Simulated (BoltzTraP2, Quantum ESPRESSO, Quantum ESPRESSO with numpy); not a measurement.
# LaN: band edges, effective masses and transport, part 3 of 3

Wanted: the gap, valleys, effective masses and constant-relaxation-time transport of LaN.

Quantum ESPRESSO 7.5; DFT LDA, scalar-relativistic, plane waves, GBRV ultrasoft pseudopotentials.

So far, hole density-of-states mass at 300 K (m_e): step 10 (Boltzmann transport at constant relaxation time) 2.

**11. BoltzTraP2**

BoltzTraP2 reads the same dense bands, as an independent check.

This step: DFT LDA, scalar-relativistic, plane waves, GBRV ultrasoft pseudopotentials; rigid bands, constant relaxation time (BoltzTraP2 26.3.1).

The run is started by

```sh
$ btp2 -vv -n 4 interpolate -m 5 -e -0.1 -E 0.1 x.save
$ btp2 -vv -n 4 integrate interpolation.bt2 300:1000:300
```

Wall time 4.6 s (4 threads of Arm Neoverse V2, shared host); peak memory 0.32 GiB; 5.2 s of CPU time.

Resolved: 1.6 or more steps of the interpolation mesh to the thermal or Fermi wavevector, and some 400 points in the thermal shell; interpolated between the rows of .condtens and .halltens to the stated doping; y agrees with x. Transport, by row:

```csv
T (K),"doping (cm^-3, + holes)",mu - E_VBM (eV),S x (uV/K),S z (uV/K),sigma/tau x (1/(Ω m s)),sigma/tau z (1/(Ω m s)),kappa_e/tau x (W/(m K s)),kappa_e/tau z (W/(m K s)),"R_H xyz, B along z (cm³/C)",resolved by the mesh
300,-1.00e21,1.642,-20.9,-31.3,4.70e19,1.64e19,3.34e14,1.27e14,-0.0062,yes
300,-3.00e20,1.397,-47.4,-50.5,1.72e19,4.99e18,1.15e14,3.53e13,-0.0204,no
300,-1.00e20,1.277,-88.8,-94.7,6.07e18,1.64e18,4.10e13,1.11e13,-0.0637,no
300,-3.00e19,1.205,-161.1,-166.6,1.93e18,4.90e17,1.11e13,3.01e12,-0.209,no
300,-1.00e19,1.163,-245.4,-251,6.34e17,1.59e17,3.69e12,9.66e11,-0.644,no
300,-1.00e18,1.097,-435.9,-442.1,6.36e16,1.58e16,3.69e11,9.58e10,-6.45,no
300,1.00e18,0.1104,614.4,607.7,4.20e16,2.22e16,2.36e11,1.14e11,5.45,yes
300,1.00e19,0.05,416.7,410,4.21e17,2.22e17,2.38e12,1.14e12,0.544,yes
300,3.00e19,0.0196,323.3,316.7,1.27e18,6.68e17,7.21e12,3.43e12,0.181,yes
300,1.00e20,-0.0181,224.5,216.5,4.27e18,2.24e18,2.47e13,1.16e13,0.0538,yes
300,3.00e20,-0.0647,141.5,129.6,1.32e19,6.68e18,7.84e13,3.75e13,0.0178,no
300,1.00e21,-0.1556,69.7,61.1,4.49e19,2.02e19,3.04e14,1.36e14,0.00512,no
600,-1.00e21,1.628,-50.6,-82.3,4.56e19,1.72e19,6.83e14,3.31e14,-0.00633,yes
600,-3.00e20,1.386,-85.1,-97.2,1.65e19,4.97e18,2.14e14,7.08e13,-0.021,yes
600,-1.00e20,1.256,-150.7,-161.7,5.92e18,1.66e18,7.02e13,2.12e13,-0.063,no
600,-3.00e19,1.165,-241,-252,1.83e18,4.93e17,2.05e13,6.04e12,-0.211,yes
600,-1.00e19,1.099,-331.6,-342.4,6.14e17,1.64e17,6.75e12,1.97e12,-0.634,yes
600,-1.00e18,0.9755,-528,-538.8,6.15e16,1.63e16,6.71e11,1.95e11,-6.35,yes
600,1.00e18,0.2821,699.2,685.8,4.34e16,2.10e16,4.68e11,2.06e11,5.23,yes
600,1.00e19,0.1624,501.1,487.6,4.34e17,2.10e17,4.72e12,2.06e12,0.522,yes
600,3.00e19,0.1042,406.9,393.3,1.30e18,6.30e17,1.42e13,6.21e12,0.174,yes
600,1.00e20,0.0372,304.6,291,4.35e18,2.09e18,4.80e13,2.10e13,0.052,yes
600,3.00e20,-0.0328,214.2,200.6,1.31e19,6.15e18,1.49e14,6.46e13,0.0172,yes
600,1.00e21,-0.1385,126.1,114.4,4.32e19,1.89e19,5.34e14,2.21e14,0.00496,yes
900,-1.00e21,1.603,-76.8,-135.7,4.38e19,1.86e19,9.42e14,5.83e14,-0.00646,yes
900,-3.00e20,1.365,-123.9,-152.8,1.58e19,5.05e18,3.04e14,1.35e14,-0.0212,yes
900,-1.00e20,1.221,-198,-220.4,5.63e18,1.67e18,9.88e13,3.91e13,-0.0635,yes
900,-3.00e19,1.105,-293.5,-314.3,1.73e18,4.98e17,2.92e13,1.11e13,-0.212,yes
900,-1.00e19,1.012,-385.6,-405.8,5.82e17,1.66e17,9.77e12,3.66e12,-0.636,yes
900,-1.00e18,0.8315,-569.7,-582.1,5.94e16,1.69e16,2.12e12,8.79e11,-6.18,yes
900,1.00e18,0.4754,727.6,718.4,4.33e16,1.94e16,2.31e12,7.20e11,4.75,yes
900,1.00e19,0.2971,554.3,536.1,4.23e17,1.91e17,7.26e12,2.69e12,0.506,yes
900,3.00e19,0.2108,460.2,441.8,1.27e18,5.71e17,2.14e13,7.95e12,0.168,yes
900,1.00e20,0.1138,357.5,339.1,4.22e18,1.89e18,7.17e13,2.65e13,0.0504,yes
900,3.00e20,0.0185,265.9,247.3,1.26e19,5.55e18,2.18e14,7.97e13,0.0167,yes
900,1.00e21,-0.1082,173.2,154,4.10e19,1.72e19,7.53e14,2.61e14,0.00487,yes
```

Where its mesh resolves the carriers it lies within 2 µV/K of the own sums, in the mean over directions.

**12. What came out**

```
gap                                                      : 1.165 eV, indirect
valence-band maximum                                     : Γ–M at 0.39
conduction-band minimum                                  : Γ
electron masses (mₑ)                                     : 0.394, 0.394, 1.65
hole masses (mₑ)                                         : 0.466, 0.984, 1.09
hole valleys                                             : 4
Seebeck coefficient at 300 K, n-type 1e19 cm⁻³ (x, y, z) : -246, -246, -249 µV/K
Seebeck coefficient at 300 K, p-type 1e19 cm⁻³ (x, y, z) : 417, 417, 409 µV/K
```

**Reading.** LaN has an indirect gap of 1.17 eV at this level, from Γ–M at 0.39 to Γ, with conductivity masses of 0.53 mₑ (from the curvature) for electrons and 0.74 mₑ for holes. The conduction valley is strongly anisotropic: its heaviest mass is 4.2 times its lightest. At 1e20 cm⁻³ and 300 K the power factor over τ is larger for holes, by a factor of 5.0; equal relaxation times are assumed, which favours heavy bands. At low doping and high temperature, carriers excited across this gap cut the Seebeck coefficient and raise the Lorenz number. BoltzTraP2 and the finer own interpolation differ by 0 µV/K in the median over 28 shared points, 1 at most. Between 1e17 and 1e18 cm⁻³ the Seebeck coefficient of holes falls by 198 µV/K, the (k/e) ln 10 = 198 µV/K a decade of a non-degenerate gas. Semilocal functionals usually give gaps that are too small, and light masses that are too light along with them. Spin–orbit coupling is left out, which can shift and split bands of the heavier elements.

[Launcher and loader lines and one remark on files are left out of these logs.]

[Logs are printed without paths, hosts, clocks, repeated set-up lines and the standing remarks that a program may print on its own settings, such as how far it seeks lower states.]

[Hosts, paths, dates, database ids (printed as entryN), source tags and the programs' standing remarks are cut or masked in the printed files.]
